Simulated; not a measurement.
# VRu (Pm-3m): following an unstable mode, part 2 of 2

Aim: this structure of VRu (Pm-3m) is to be tested for unstable modes, and one is followed downhill.

DFT PBEsol, scalar-relativistic, plane waves, PAW; PAW set soft_1.

So far, highest frequency on the path or at a solved wavevector (cm⁻¹): step 2 (phonons on a q mesh) 271. Also lowest frequency on the path (cm⁻¹): step 2 -72.3.

## (5) Energy along the mode, all amplitudes (two of the runs are shown above)

An imaginary frequency means negative curvature, so the energy should fall and then rise again as anharmonic terms take over.

This step gave:

- depth at the lowest point sampled: 1.373 meV/atom
- largest atomic shift at that point: 0.08 Å

Table of energy from the parent by largest atomic shift:

| largest atomic shift (Å) | energy from the parent (meV/atom) |
| --- | --- |
| 0.0000 | 0 |
| 0.0400 | -0.615 |
| 0.0800 | -1.37 |
| 0.1400 | 3.51 |
| 0.2200 | 32.0 |

Displacement at unit largest shift by atom:

| atom | x (Å) | y (Å) | z (Å) | size |
| --- | --- | --- | --- | --- |
| V1 | 0.577 | 0.577 | 0.577 | 0.999 |
| V2 | 0.000 | 0.000 | 0.000 | 0.000 |
| V3 | -0.577 | -0.577 | -0.577 | 0.999 |
| V4 | 0.000 | 0.000 | 0.000 | 0.000 |
| Ru5 | -0.382 | -0.382 | -0.382 | 0.662 |
| Ru6 | 0.382 | 0.382 | 0.382 | 0.662 |
| Ru7 | 0.382 | 0.382 | 0.382 | 0.662 |
| Ru8 | -0.382 | -0.382 | -0.382 | 0.662 |

The lowest of the steps tried is at 0.08 Å, 1.37 meV/atom below the parent; the bottom of the well need not coincide with a step.

## (6) Relaxation from the frozen mode

Starting from the lowest point found, all atoms and the cell are let go, so that strain and other modes of the same symmetry can join in.

Input file input.yaml:

```yaml
crystal:
  lattice:
    - [-2.9712170202, 0.0, 2.9712170202]
    - [-2.9712170202, 2.9712170202, 0.0]
    - [-5.9424340403, -2.9712170202, -2.9712170202]
  atoms:
    - { symbol: V, position: [0.8788862881, 0.8788862881, 0.3633411357] }
    - { symbol: V, position: [0.625, 0.625, 0.125] }
    - { symbol: V, position: [0.3711137119, 0.3711137119, 0.8866588643] }
    - { symbol: V, position: [0.125, 0.125, 0.625] }
    - { symbol: Ru, position: [0.2474265049, 0.2474265049, 0.2577204854] }
    - { symbol: Ru, position: [0.0025734951, 0.0025734951, -0.0077204854] }
    - { symbol: Ru, position: [0.7525734951, 0.7525734951, 0.7422795146] }
    - { symbol: Ru, position: [0.4974265049, 0.4974265049, 0.5077204854] }
kpoints:
  mp_grid: { grid: [12, 12, 12] }
hamiltonian:
  xc: pbesol
  pseudopotentials: { kind: paw, paw: { folder: soft_1 }, xc_functional: pbe }
scf:
  occupations: { method: gaussian, width: 0.15 }
output:
  forces: true
  stress: true
  eigenvalues: true
relax:
  adjacent_minimum: "off"
  f_tol: 0.002
  max_steps: 120
  cell: { stress_tol: 0.03 }
```

On the command line:

```
dft run input.yaml --threads 4 --pin off --max-ram 10240MiB --backend cpu --events-out ev --progress --plain --runs-dir out
```

Numbers of over 12 decimals in the logs are rounded to 6 here.

The log of the run:

```text
[...]
Crystal: 8 atoms, lattice volume = 104.921 Å³
Basis set: ecut = 420 eV, 1973 PW (Γ), exchange–correlation on 60×60×100 points (8 copies of the dense FFT grid, shifted against one another)
Bands: 70, of which v1, the nominal top of the filled ones, is band 58 counted from 1 (57 counted from 0)
Symmetry: 12 space group operations
[...]
k-points: 189 of 1728
[...]
SCF iter   1: F=—  HF=-34830.896756 eV  |F-HF|=—  |Δ(HF+E_count)|=         —  Δρ=3.73e-1  dr2=2.35e2  ethr=3.10e-3  ⟨swp⟩=4.2  Hψ=41271  notcnv=0
[...]
SCF iter  10: F=-34809.165856 eV  HF=-34809.165856 eV  |F-HF|=3.07e-9  |Δ(HF+E_count)|=   7.06e-8  Δρ=2.01e-6  dr2=3.57e-9  ethr=8.62e-11  ⟨swp⟩=9.5  Hψ=47949  notcnv=0
SCF 1 converged in 10 iterations: F = -34809.165856 eV  dr2 = 3.57e-9
[...]
relax step   1: F+E_penalty+E_count = -34809.16585577 eV  Δ(F+E_penalty+E_count) = +0.000e0 eV  max|allowed force component| = 8.424e-2 eV/Å  Δτ_max = 0.0000 Å  P = +0.226 GPa  Ω = 104.921 Å³  (10 SCF iters, dr2 threshold 1.00e-7 eV, accepted)
Crystal: 8 atoms, lattice volume = 105.045 Å³
Basis set: ecut = 420 eV, 1997 PW (Γ), exchange–correlation on 60×60×100 points (8 copies of the dense FFT grid, shifted against one another)
[...]
iter 1 solved again at ethr=1.35e-6 eV; its pass at ethr=3.10e-3 eV (dr2=1.57e-3 eV) is discarded
[...]
SCF iter   6: F=-34809.168531 eV  HF=-34809.168531 eV  |F-HF|=1.26e-9  |Δ(HF+E_count)|=   1.45e-8  Δρ=1.30e-6  dr2=1.87e-9  ethr=4.10e-11  ⟨swp⟩=1.5  Hψ=33851  notcnv=0
SCF 2 converged in 6 iterations: F = -34809.168531 eV  dr2 = 1.87e-9
relax step   2: F+E_penalty+E_count = -34809.16853112 eV  Δ(F+E_penalty+E_count) = -2.675e-3 eV  max|allowed force component| = 2.445e-2 eV/Å  Δτ_max = 0.0090 Å  P = -0.093 GPa  Ω = 105.045 Å³  energy of the carried Pulay correction = -1.810e-4 eV  (6 SCF iters, dr2 threshold 6.50e-7 eV, accepted)
Crystal: 8 atoms, lattice volume = 104.998 Å³
[...]
SCF iter   6: F=-34809.168874 eV  HF=-34809.168874 eV  |F-HF|=3.49e-10  |Δ(HF+E_count)|=  9.90e-10  Δρ=4.14e-7  dr2=3.95e-10  ethr=5.03e-12  ⟨swp⟩=1.4  Hψ=32726  notcnv=0
SCF 3 converged in 6 iterations: F = -34809.168874 eV  dr2 = 3.95e-10
relax step   3: F+E_penalty+E_count = -34809.16887371 eV  Δ(F+E_penalty+E_count) = -3.426e-4 eV  max|allowed force component| = 9.519e-3 eV/Å  Δτ_max = 0.0034 Å  P = +0.046 GPa  Ω = 104.998 Å³  energy of the carried Pulay correction = -1.132e-4 eV  (6 SCF iters, dr2 threshold 5.86e-8 eV, accepted)
[...]
relax step   4: F+E_penalty+E_count = -34809.16898329 eV  Δ(F+E_penalty+E_count) = -1.096e-4 eV  max|allowed force component| = 1.134e-2 eV/Å  Δτ_max = 0.0040 Å  P = -0.045 GPa  Ω = 105.044 Å³  energy of the carried Pulay correction = -1.799e-4 eV  (6 SCF iters, dr2 threshold 1.89e-8 eV, accepted)
[...]
relax step   5: F+E_penalty+E_count = -34809.16909882 eV  Δ(F+E_penalty+E_count) = -1.155e-4 eV  max|allowed force component| = 4.199e-3 eV/Å  Δτ_max = 0.0034 Å  P = +0.040 GPa  Ω = 105.020 Å³  energy of the carried Pulay correction = -1.448e-4 eV  (7 SCF iters, dr2 threshold 1.17e-8 eV, accepted)
[...]
relax step   6: F+E_penalty+E_count = -34809.16907953 eV  Δ(F+E_penalty+E_count) = +1.929e-5 eV  max|allowed force component| = 4.610e-4 eV/Å  Δτ_max = 0.0009 Å  P = -0.012 GPa  Ω = 105.040 Å³  energy of the carried Pulay correction = -1.743e-4 eV  (6 SCF iters, dr2 threshold 7.63e-9 eV, accepted)
[...]
SCF iter   8: F=-34809.169230 eV  HF=-34809.169230 eV  |F-HF|=7.28e-12  |Δ(HF+E_count)|=  7.28e-12  Δρ=1.26e-9  dr2=2.10e-15  ethr=1.00e-12  ⟨swp⟩=2.0  Hψ=32484  notcnv=0
SCF 7 converged in 8 iterations: F = -34809.169230 eV  dr2 = 2.10e-15
relax step   7: F+E_penalty+E_count = -34809.16923028 eV  Δ(F+E_penalty+E_count) = -1.507e-4 eV  max|allowed force component| = 4.535e-4 eV/Å  Δτ_max = 0.0000 Å  P = -0.011 GPa  Ω = 105.040 Å³  stress off target by 1.11e-2 GPa  SCF on the basis re-selected at this cell (its energy is not comparable with the rows above)  (8 SCF iters)
basis re-selected at this cell: Δ(F+E_penalty+E_count) = -1.507e-4 eV, ΔP = +0.001 GPa vs the last step (what re-selecting the basis moved, of the pressure what is left beyond the Pulay correction that the steps carried, after the strain that the cell walked since its last selection, with what the two solves' SCF thresholds leave and, on support functions, any second-order correction that the steps lacked; it is no m [...]
SCF converged after 8 iterations
Free energy (F): -34809.169230 eV
[...]
Internal energy: -34809.039364 eV  (E = F + TS)
E sigma→0 (E₀):  -34809.104297 eV
Entropy (-TS):   -0.129867 eV (-16.233 meV/atom)
Fermi energy:    21.186995 eV
[...]
--- Forces (eV/Å), atoms counted from 1 ---
  atom   1  V      0.00032187     0.00032187     0.00032187
  atom   2  V      0.00000000    -0.00000000     0.00000000
  atom   3  V     -0.00032187    -0.00032187    -0.00032187
  atom   4  V     -0.00000000     0.00000000     0.00000000
  atom   5  Ru     0.00045347     0.00045347     0.00045347
  atom   6  Ru    -0.00045347    -0.00045347    -0.00045347
  atom   7  Ru    -0.00033460    -0.00033460    -0.00033460
  atom   8  Ru     0.00033460     0.00033460     0.00033460
  max |Σ_I F_I| component: 1.85e-17 eV/Å
--- Stress (GPa, compression-positive) ---
       -0.010834       0.000266       0.000266
        0.000266      -0.010834       0.000266
        0.000266       0.000266      -0.010834
  P = ⅓ Tr σ = -0.0108 GPa (-0.108 kbar)
--- Band table (eV; the first three rows and the last of 189) ---
  k-point 0: bands = [... 54 lower, 19.0975, 19.1635, 21.4653, 21.4653, 21.7883, 21.7883, 21.8504, 21.8504, ... 8 higher]
  k-point 1: bands = [... 54 lower, 19.0874, 19.1901, 21.4670, 21.4670, 21.7791, 21.7791, 21.8161, 21.8161, ... 8 higher]
  k-point 2: bands = [... 54 lower, 19.0568, 19.2722, 21.4707, 21.4707, 21.7550, 21.7550, 21.7696, 21.7696, ... 8 higher]
  k-point 188: bands = [... 54 lower, 19.4232, 19.4316, 20.8997, 20.9751, 21.1293, 21.1309, 21.2189, 21.4255, ... 8 higher]
--- Relaxed structure (6 steps of the walk, 6 accepted, 1 SCFs on fresh bases) ---
  F+E_penalty+E_count = -34809.16923028 eV   max|allowed force component| = 4.535e-4 eV/Å   (the final SCF, on the basis selected at the relaxed cell)
  cell:  # Å, volume = 105.0402 Å³
    - [-2.969759, -1.2493819347147994e-11, 2.969759]
    - [-2.969759, 2.969759, -1.249381940774928e-11]
    - [-5.949851, -2.980091, -2.980091]
  atoms:
    - { symbol: V, position: [0.879065, 0.879065, 0.362806] }
    - { symbol: V, position: [0.625000, 0.625, 0.125000] }
    - { symbol: V, position: [0.370935, 0.370935, 0.887194] }
    - { symbol: V, position: [0.125000, 0.125000, 0.625] }
    - { symbol: Ru, position: [0.246525, 0.246525, 0.260426] }
    - { symbol: Ru, position: [0.00347539, 0.00347539, -0.010426] }
    - { symbol: Ru, position: [0.752367, 0.752367, 0.742899] }
    - { symbol: Ru, position: [0.497633, 0.497633, 0.507101] }
```

It took 2.4 min on 4 threads of Arm Neoverse V1, shared host; peak memory 1.2 GiB.

Relaxation path:

| step | energy less that of the first step (eV) | largest force component (eV/Å) | pressure (GPa) | volume (Å³) |
| --- | --- | --- | --- | --- |
| 1 | 0.0000 | 0.0842 | 0.23 | 104.92 |
| 2 | -0.0027 | 0.0244 | -0.09 | 105.04 |
| 3 | -0.0030 | 0.0095 | 0.05 | 105.00 |
| 4 | -0.0031 | 0.0113 | -0.05 | 105.04 |
| 5 | -0.0032 | 0.0042 | 0.04 | 105.02 |
| 6 | -0.0032 | 0.0005 | -0.01 | 105.04 |
| 7* | -0.0034 | 0.0005 | -0.01 | 105.04 |

Relaxation steps marked * repeat the geometry before them on a plane-wave basis chosen anew for their cell, so energy and pressure can jump there.

Forces are held to the 12 operations that the run works with; a distortion that breaks them can't arise in this run.

| conventional cell, symmetrised | before | after | change |
| --- | --- | --- | --- |
| a (Å) | 4.202 | 4.200 | -0.0 % |
| b (Å) | 4.202 | 4.200 | -0.0 % |
| c (Å) | 20.585 | 20.629 | +0.2 % |
| volume (Å³/atom) | 13.12 | 13.13 | +0.1 % |

The atoms that moved most (Å, as changes of fractional coordinates times the final cell):

| atom | dx | dy | dz | length |
| --- | --- | --- | --- | --- |
| Ru6 | 0.011 | 0.011 | 0.011 | 0.019 |
| Ru5 | -0.011 | -0.011 | -0.011 | 0.019 |

Numbers from this step:

- pressure: -0.01083 GPa
- volume per atom: 13.13 Å³

The distorted start has space group R-3m; the relaxation ends in R-3m.

## (7) The new phase in its own primitive cell

The relaxed structure is symmetrised, reduced to its primitive cell and relaxed tightly, as its phonons need.

input.yaml, the sections that differ from step 6:

```yaml
crystal:
  lattice:
    - [2.09993706, 1.2123992269, 6.8762609613]
    - [-2.09993706, 1.2123992269, 6.8762609613]
    - [0.0, -2.4247984538, 6.8762609613]
  atoms:
    - { symbol: V, position: [0.2540647139, 0.2540647139, 0.2540647139] }
    - { symbol: V, position: [0.0, 0.0, 0.0] }
    - { symbol: V, position: [0.7459352861, 0.7459352861, 0.7459352861] }
    - { symbol: V, position: [0.5, 0.5, 0.5] }
    - { symbol: Ru, position: [0.6215246063, 0.6215246063, 0.6215246063] }
    - { symbol: Ru, position: [0.3784753937, 0.3784753937, 0.3784753937] }
    - { symbol: Ru, position: [0.1273670477, 0.1273670477, 0.1273670477] }
    - { symbol: Ru, position: [0.8726329523, 0.8726329523, 0.8726329523] }
relax:
  adjacent_minimum: "off"
  f_tol: 0.001
  max_steps: 60
  cell: { stress_tol: 0.01 }
# kpoints, hamiltonian, scf, output: as in step 6
```

The log of the run:

```text
[...]
- [0, -2.424748, 6.876124]
  atoms:
    - { symbol: V, position: [0.254066, 0.254066, 0.254066] }
    - { symbol: V, position: [0, 0, 0] }
    - { symbol: V, position: [0.745934, 0.745934, 0.745934] }
    - { symbol: V, position: [0.5, 0.5, 0.5] }
    - { symbol: Ru, position: [0.621527, 0.621527, 0.621527] }
    - { symbol: Ru, position: [0.378473, 0.378473, 0.378473] }
    - { symbol: Ru, position: [0.127365, 0.127365, 0.127365] }
    - { symbol: Ru, position: [0.872635, 0.872635, 0.872635] }
[key lines of the parts left out:]
SCF converged after 8 iterations
Free energy (F): -34809.169232 eV
Fermi energy:    21.188596 eV
P = ⅓ Tr σ = 0.0058 GPa (0.058 kbar)
```

Wall time 68 s (4 threads); peak memory 1.2 GiB.

Little changed from the start: no atom moved by 0.005 Å and no cell edge by 0.1 %.

Numbers from this step:

```
pressure : 0.005782 GPa
```

The largest force component left is 0.49 meV/Å and the pressure is 0.006 GPa, within the tolerances set. The cell now holds 13.13 Å³/atom.

## (8) Modes of the new phase, k-mesh 12×12×12

A relaxed structure may still be a saddle point, so its zone-centre modes are computed. No field response is asked, since the mesh shows no gap.

input.yaml, the sections that differ from step 7:

```yaml
crystal:
  lattice:
    - [2.0998929953, 1.2123737861, 6.8761235085]
    - [-2.0998929953, 1.2123737861, 6.8761235085]
    - [0.0, -2.4247475722, 6.8761235085]
  atoms:
    - { symbol: V, position: [0.2540658688, 0.2540658688, 0.2540658688] }
    - { symbol: V, position: [0.0, 0.0, 0.0] }
    - { symbol: V, position: [0.7459341312, 0.7459341312, 0.7459341312] }
    - { symbol: V, position: [0.5, 0.5, 0.5] }
    - { symbol: Ru, position: [0.621527204, 0.621527204, 0.621527204] }
    - { symbol: Ru, position: [0.378472796, 0.378472796, 0.378472796] }
    - { symbol: Ru, position: [0.1273647715, 0.1273647715, 0.1273647715] }
    - { symbol: Ru, position: [0.8726352285, 0.8726352285, 0.8726352285] }
output:
  eigenvalues: true
phonons:
  method: dfpt
# kpoints, hamiltonian, scf: as in step 7
# relax: removed
```

The log of the run:

```text
Engine: dft, aarch64-unknown-linux-gnu
Pseudopotentials: kind: paw
Pseudopotential: V, paw, valence charge 13, recommended cutoff 420 eV (normal), soft_1/V.paw
Pseudopotential: Ru, paw, valence charge 16, recommended cutoff 420 eV (normal), soft_1/Ru.paw
Functional definition: PBEsol
  exchange = pbesol_x
  correlation = pbesol_c
Crystal: 8 atoms, lattice volume = 105.034 Å³
Basis set: ecut = 420 eV, 2003 PW (Γ), exchange–correlation on 100×100×100 points (8 copies of the dense FFT grid, shifted against one another)
Bands: 70, of which v1, the nominal top of the filled ones, is band 58 counted from 1 (57 counted from 0)
Symmetry: 12 space group operations
k-points: 476 of 1728 (irreducible under 2 space group operations, time reversal used)
Non-local potential: V, projectors of the file, l = 0: 3, l = 1: 2, l = 2: 3, l = 3: 1
Non-local potential: Ru, projectors of the file, l = 0: 3, l = 1: 2, l = 2: 2, l = 3: 1
PAW form: soft (Blöchl's): semilocal exchange-correlation on the pseudo side does not see the compensation charge
PAW frozen core: V, regenerated for the run's functional, and the local potential with it (the file was generated under x = pbe(κ = 0.804, μ = 0.219515), c = pbe(β = 0.066725))
PAW frozen core: Ru, regenerated for the run's functional, and the local potential with it (the file was generated under x = pbe(κ = 0.804, μ = 0.219515), c = pbe(β = 0.066725))
PAW one-centre angular grid: V, 590 points (default); XC on 64 Gauss nodes
PAW one-centre angular grid: Ru, 590 points (default); XC on 64 Gauss nodes
Initial density: superposition of atomic densities (chi_scale 0.1, normalization cell, long waves kept (reshape's long-wave potential 0.02 eV rms))
Initial wavefunctions: pseudopotential atomic-orbital guess
Functional: x = pbesol(κ = 0.804, μ = 0.123457), c = pbesol(β = 0.046)
SCF iter   1: F=—  HF=-34830.932077 eV  |F-HF|=—  |Δ(HF+E_count)|=         —  Δρ=3.73e-1  dr2=2.36e2  ethr=3.10e-3  ⟨swp⟩=4.2  Hψ=104319  notcnv=0
preconditioner: auto → Kerker (q_TF=auto, 2.774 Å⁻¹)  [metal: Δε(μ)=0.000 eV  Ē_g=4.123 eV  σ=0.150 eV  W_gap=0.00  n_scr=36 (ndim 8)  ℏωp=26.1 eV  f_vac=0.000  D(μ)=8.50/eV (n_scr^D=110)]
SCF iter   2: F=—  HF=-34812.573725 eV  |F-HF|=—  |Δ(HF+E_count)|=    1.84e1  Δρ=1.53e-1  dr2=4.01e1  ethr=3.10e-3  ⟨swp⟩=3.0  Hψ=73934  notcnv=0  defer=732
SCF iter   3: F=—  HF=-34809.203331 eV  |F-HF|=—  |Δ(HF+E_count)|=    3.37e0  Δρ=2.22e-2  dr2=3.17e-1  ethr=3.10e-3  ⟨swp⟩=3.6  Hψ=90834  notcnv=0  defer=977
SCF iter   4: F=—  HF=-34809.180111 eV  |F-HF|=—  |Δ(HF+E_count)|=   2.32e-2  Δρ=5.82e-3  dr2=3.65e-2  ethr=2.73e-4  ⟨swp⟩=2.1  Hψ=61564  notcnv=0  defer=947
SCF iter   5: F=—  HF=-34809.169924 eV  |F-HF|=—  |Δ(HF+E_count)|=   1.02e-2  Δρ=2.02e-3  dr2=5.83e-3  ethr=3.14e-5  ⟨swp⟩=2.0  Hψ=48876  notcnv=0  defer=947
SCF iter   6: F=—  HF=-34809.169064 eV  |F-HF|=—  |Δ(HF+E_count)|=   8.61e-4  Δρ=2.94e-4  dr2=1.67e-4  ethr=5.03e-6  ⟨swp⟩=2.0  Hψ=42567  notcnv=0  defer=947
SCF iter   7: F=—  HF=-34809.169043 eV  |F-HF|=—  |Δ(HF+E_count)|=   2.09e-5  Δρ=9.09e-5  dr2=1.44e-5  ethr=1.44e-7  ⟨swp⟩=2.0  Hψ=44335  notcnv=0  defer=947
SCF iter   8: F=—  HF=-34809.169043 eV  |F-HF|=—  |Δ(HF+E_count)|=   4.71e-7  Δρ=4.31e-5  dr2=3.13e-6  ethr=1.24e-8  ⟨swp⟩=2.0  Hψ=39656  notcnv=0  defer=947
SCF iter   9: F=—  HF=-34809.169232 eV  |F-HF|=—  |Δ(HF+E_count)|=   1.89e-4  Δρ=1.85e-5  dr2=4.01e-7  ethr=2.70e-9  ⟨swp⟩=1.9  Hψ=34642  notcnv=0  defer=956
SCF iter  10: F=—  HF=-34809.169232 eV  |F-HF|=—  |Δ(HF+E_count)|=   8.06e-8  Δρ=2.14e-6  dr2=4.02e-9  ethr=3.46e-10  ⟨swp⟩=2.0  Hψ=44408  notcnv=0  defer=956
SCF iter  11: F=—  HF=-34809.169232 eV  |F-HF|=—  |Δ(HF+E_count)|=  8.73e-10  Δρ=4.78e-7  dr2=4.71e-10  ethr=3.47e-12  ⟨swp⟩=2.2  Hψ=57619  notcnv=0  defer=956
SCF iter  12: F=—  HF=-34809.169232 eV  |F-HF|=—  |Δ(HF+E_count)|=  3.64e-11  Δρ=1.32e-7  dr2=2.14e-11  ethr=1.00e-12  ⟨swp⟩=1.7  Hψ=32864  notcnv=0  defer=956
SCF iter  13: F=-34809.169232 eV  HF=-34809.169232 eV  |F-HF|=7.28e-12  |Δ(HF+E_count)|=  7.28e-12  Δρ=3.06e-8  dr2=1.13e-12  ethr=1.00e-12  ⟨swp⟩=10.7  Hψ=140739  notcnv=0
SCF 1 converged in 13 iterations: F = -34809.169232 eV  dr2 = 1.13e-12
[...]
DFPT response loops at Γ: preconditioner auto → Kerker (q_TF=auto, 2.774 Å⁻¹) (partly filled bands, converged f_vac=0.000); β = 1.00, the filter's whole step (`scf.mixing.beta` (0.50) is not read by the response loops under this deck's `scf.mixing.preconditioner`; to damp them name `kerker` or `kerker_dos`, under which they read `scf.mixing.beta`, and type it under 1.00, their step now; both keys bind the ground state too); Broyden in place of MSR1
the response loops of the zone centre start from zero, take more passes and end by a threshold: the memory limit or budget leaves too little room for the subspace of the ground state's own states beside the solves, or none could be made (phonons.method)
```

Elapsed: 42 min, on 4 threads; peak memory 7.8 GiB.

The run was cut off at the time limit after its SCF cycle had converged; no result of it is taken.

The program's message: “Warning: R”

## (9) Summary of results

```
unstable mode of the parent                                                      : q = (0.25, 0.25, 0.25), 72i cm⁻¹
depth at the lowest point sampled                                                : 1.37 meV/atom
largest atomic shift at that point                                               : 0.08 Å
space group reached (within 0.01 Å)                                              : R-3m
energy gained over the parent (first relaxation, on the mesh of the frozen mode) : 1.82 meV/atom
volume per atom, phase reached                                                   : 13.1 Å³
```

In words: Along this mode the structure falls into R-3m, 1.82 meV/atom below the parent. At the parent's cell the well is 1.373 meV/atom deep on the steps tried, with its lowest point at a shift of 0.08 Å. Relaxing atoms and cell changes the gain by +0.44 meV/atom against the lowest step (energies at zero smearing). The modes of the phase reached were not computed on this path. Of the 2 patterns followed to their end from this parent, this one ends 6.28 meV/atom above the lowest, Cmcm. Each path keeps the symmetry of its pattern, so a lower phase may lie along a pattern not tried. Some magnetic starts kept moments in single points, but the one carried on lost them, and the others were not relaxed, so the runs shown are non-magnetic; if the real compound is magnetic, its cell and modes can differ much. With no gap, or one that is small against the smearing, the frequencies hang on the k mesh and the smearing, most of all near Kohn anomalies. The phonon runs are without spin polarisation, although the cell has an odd electron count. The PAW files were made for PBE and serve the other functionals too. A phonon run warned that its eigensolver left some bands unconverged in a pass.

[Logs are printed without paths, hosts, clocks, repeated set-up lines and the standing remarks that a program may print on its own settings, such as how far it seeks lower states.]

[Hosts, paths, dates, database ids (printed as entryN), source tags and the programs' standing remarks are cut or masked in the printed files.]
